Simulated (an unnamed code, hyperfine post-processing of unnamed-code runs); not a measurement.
# Hyperfine shifts in Li2MnO2F from spin-polarised DFT, part 2 of 2

How far does Mn shift the 7Li, 19F and 17O resonances of Li2MnO2F at 340 K?

DFT, PBEsol+U, plane-wave PAW, default files, collinear spin, scalar-relativistic.

So far. Step 2 (The ferromagnetic state): Spin density in the ac plane of the conventional cell at fractional y = 0.090, with atoms of Mn and F and Li within 0.2 Å of it.

### Step 3. One ion reversed at a time

Above the ordering point the moments are not free: their couplings set the Weiss constant, which scales every shift. Reversing one ion measures these couplings, and shows at once how much of each shift that ion sends.

Contents of input.yaml:

```yaml
crystal:
  lattice:
    - [2.5846037735, -4.4674631977, 0.0]
    - [2.5846037735, 4.4674631977, 0.0]
    - [-1.8070826063, 0.0, 4.8345287946]
  atoms:
    - { symbol: Mn, position: [0.8820336826, 0.0780394869, 0.7510394621], spin: -3.4 }
    - { symbol: Mn, position: [0.0780394869, 0.8820336826, 0.2510394621], spin: 3.4 }
    - { symbol: F, position: [0.1503867986, 0.3364109536, 0.5304774645] }
    - { symbol: F, position: [0.3364109536, 0.1503867986, 0.0304774645] }
    - { symbol: O, position: [0.4680377139, 0.9926125431, 0.4901546939] }
    - { symbol: O, position: [0.9926125431, 0.4680377139, 0.9901546939] }
    - { symbol: O, position: [0.7189868574, 0.8451922141, 0.0042585511] }
    - { symbol: O, position: [0.8451922141, 0.7189868574, 0.5042585511] }
    - { symbol: Li, position: [0.6145861412, 0.433699419, 0.7331830007] }
    - { symbol: Li, position: [0.433699419, 0.6145861412, 0.2331830007] }
    - { symbol: Li, position: [0.2346952511, 0.7436014386, 0.7404598276] }
    - { symbol: Li, position: [0.7436014386, 0.2346952511, 0.2404598276] }
magnetization:
  spin_polarized: true
kpoints:
  mp_grid: { grid: [5, 5, 4] }
scf:
  lower_state_search: "off"
  occupations: { method: fermi_dirac, width: 0.02 }
hamiltonian:
  xc: pbesol
  hubbard: [{ species: Mn, l: d, u_eff: 5 }]
output:
  efg:
    contact_densities: true
    quadrupole_moments_barn: { Mn: 0.33, O: -0.02558, Li: -0.0401 }
  forces: false
```

Started as:

```sh
> dft run input.yaml --threads 4 --pin off --max-ram 8192MiB --backend cpu --events-out ev --progress --plain --runs-dir out
```

The program printed:

```text
[a pick of lines, long numbers rounded; other set-up, energy and force rows are left out]
[...]
atom   1  Mn V_zz =    +2.528272   η = 0.7911   by run symmetry: allowed   C_q = +20.1740 MHz
[...]
atom   2  Mn V_zz =    +2.528262   η = 0.7912   by run symmetry: allowed   C_q = +20.1739 MHz
[...]
atom   3  F  V_zz =    +4.311528   η = 0.2519   by run symmetry: allowed
[...]
atom   4  F  V_zz =    +4.311512   η = 0.2519   by run symmetry: allowed
[...]
atom   5  O  V_zz =    +7.457097   η = 0.1019   by run symmetry: allowed   C_q = -4.6124 MHz
[...]
atom   6  O  V_zz =    +7.457157   η = 0.1019   by run symmetry: allowed   C_q = -4.6124 MHz
[...]
atom   7  O  V_zz =    -6.182942   η = 0.9177   by run symmetry: allowed   C_q = +3.8243 MHz
[...]
atom   8  O  V_zz =    -6.182904   η = 0.9177   by run symmetry: allowed   C_q = +3.8243 MHz
[...]
atom   9  Li V_zz =    -0.142880   η = 0.8433   by run symmetry: allowed   C_q = +0.1385 MHz
[...]
atom  10  Li V_zz =    -0.142880   η = 0.8433   by run symmetry: allowed   C_q = +0.1385 MHz
[...]
atom  11  Li V_zz =    -0.135748   η = 0.6318   by run symmetry: allowed   C_q = +0.1316 MHz
[...]
atom  12  Li V_zz =    -0.135748   η = 0.6318   by run symmetry: allowed   C_q = +0.1316 MHz
[...]
Occupation matrices written to <dir>
```

The job ended after 19 s (4 threads of Intel Xeon Platinum 8488C (Sapphire Rapids), shared host; peak memory 0.91 GiB; 72 s of CPU time).

The parallel state has -12399.1879 eV at zero smearing. Each flip reverses one ion with all its periodic images. It gives an energy and, by half the change of the contact field, the share of that set of ions in each shift at 340 K (ppm; atoms of one site can get unlike shares):

```
atom reversed  energy (eV)  change (meV)      Li(1)      Li(2)             F          O(1)         O(2)
          Mn1  -12398.9680         219.9  313 / 390  181 / 482  5730 / 12100  -397 / 18500  -515 / 3280
```

In mean-field theory Θ = ΔE (S + 1) / (6 S k_B): Θ = 638 K. Couplings between an ion and its own images are missing, but in this cell they lie beyond the nearest magnetic neighbours. Θ = 0 is used for the shifts.

### Step 4. Cost against result

Spin transfer to the ligands hangs on how far the functional delocalises the open shell, so other levels show how much the fields depend on it.

Contact fields (T) with all moments parallel; times on 4 threads of Intel Xeon Platinum 8488C (Sapphire Rapids), shared host. HSE06 ran on a 3×3×3 mesh, against 5×5×4 for the first row.

```
            level  moment (μB)  time  Li(1)   Li(2)     F  O(1)   O(2)
PBEsol +U Mn 5 eV         8.00  12 s  0.178   0.168  4.51  4.59  0.701
PBEsol +U Mn 3 eV         8.00  12 s  0.196   0.180  4.75  5.63   1.23
            HSE06         8.00  37 s  0.110  0.0990  4.40  6.26   1.35
```

### Step 5. Shifts at temperature

The shift is δ = B · g μB (S + 1) / (3 k_B (T − Θ)) with g = 2; at 340 K and Θ = 0 K one tesla gives 3951 ppm. The anisotropy is a sum over point dipoles on the Mn ions, scaled alike; on atoms bound to Mn, spin in their own p shell adds an anisotropy that this leaves out.

```
 site  nucleus  δ_iso (ppm)  reduced anisotropy (ppm)  asymmetry
Li(1)      7Li          703                      1240       0.95
Li(2)      7Li          663                      -771       0.49
    F      19F        17800                     -2590       0.68
 O(1)      17O        18100                      6970       0.07
 O(2)      17O         2770                     -3710       0.80
```

The reduced anisotropy is δ_zz − δ_iso, with zz the principal value farthest from δ_iso. The Weiss constant adds its own doubt: exchange couplings from semilocal functionals with a U can miss even their sign, and a Θ lower by 100 K would lower every shift by 23 %.

7Li MAS at 9.4 T (155.6 MHz), 62.5 kHz, 340 K; contact and dipolar shift alone, no orbital or quadrupolar part; lines under 1.5 % of the strongest are left out. Lines of the NMR spectrum (strongest = 100):

```
position (ppm)         label  intensity
        -903.9      Li(1) -4        1.5
        -502.1      Li(1) -3        7.3
        -140.5      Li(2) -2         10
        -100.3      Li(1) -2         20
         261.3      Li(2) -1         25
         301.5      Li(1) -1         44
         663.1  Li(2) centre        100
         703.3  Li(1) centre         37
        1064.9      Li(2) +1         38
        1105.0      Li(1) +1         41
        1466.7      Li(2) +2        4.6
        1506.8      Li(1) +2         20
        1908.6      Li(1) +3        7.8
        2310.4      Li(1) +4        1.7
```

### Step 6. Outcome

| Quantity | Value |
| --- | --- |
| spin of Mn | 2.00 |
| Weiss constant, mean field (rough, not used) | 638 K |
| 7Li contact shift at 340 K, Θ = 0 K | 703, 663 ppm |
| 19F contact shift at 340 K, Θ = 0 K | 17800 ppm |
| 17O contact shift at 340 K, Θ = 0 K | 18100, 2770 ppm |

In words: At 340 K the Mn moments shift 7Li on Li(1) by 703 ppm, 7Li on Li(2) by 663 ppm, 19F on F by 17800 ppm, 17O on O(1) by 18100 ppm and 17O on O(2) by 2770 ppm, scaled with a pure Curie law. No measured Weiss constant is at hand, and the one from single flips is too rough to scale with, so the shifts are given for a pure Curie law; the couplings found are strong, so their size is uncertain by a factor of two or more. Over the levels shown that keep the moment, the field at Li(1) runs from 0.110 T (HSE06) to 0.196 T (PBEsol +U Mn 3 eV). 2 further runs of this session (trial settings, or flips that did not finish) are not shown. All this holds only well above the ordering temperature and the strongest exchange, neither of which is computed. The orbital (chemical) shift and the pseudocontact shift from g anisotropy are not included. Couplings this strong may order the moments above this temperature, where no paramagnetic shift is seen. For anions bound to the magnetic ion the point-dipole anisotropy lacks the spin in their own p orbitals, and their lines are broad and relax fast. On O(2) total and valence fields differ by over a quarter of the total (by up to 1.8 times the total); that core part hangs on the functional and on the program's treatment of the cores, and where it exceeds the total neither size nor sign of the shift is settled. The dipole sum is for a spherical crystallite; bulk susceptibility, which broadens real lines, and quadrupolar couplings are left out.

[Logs are printed without paths, hosts, clocks, repeated set-up lines and the standing remarks that a program may print on its own settings, such as how far it seeks lower states.]

[Hosts, paths, dates, database ids (printed as entryN), source tags and the programs' standing remarks are cut or masked in the printed files.]
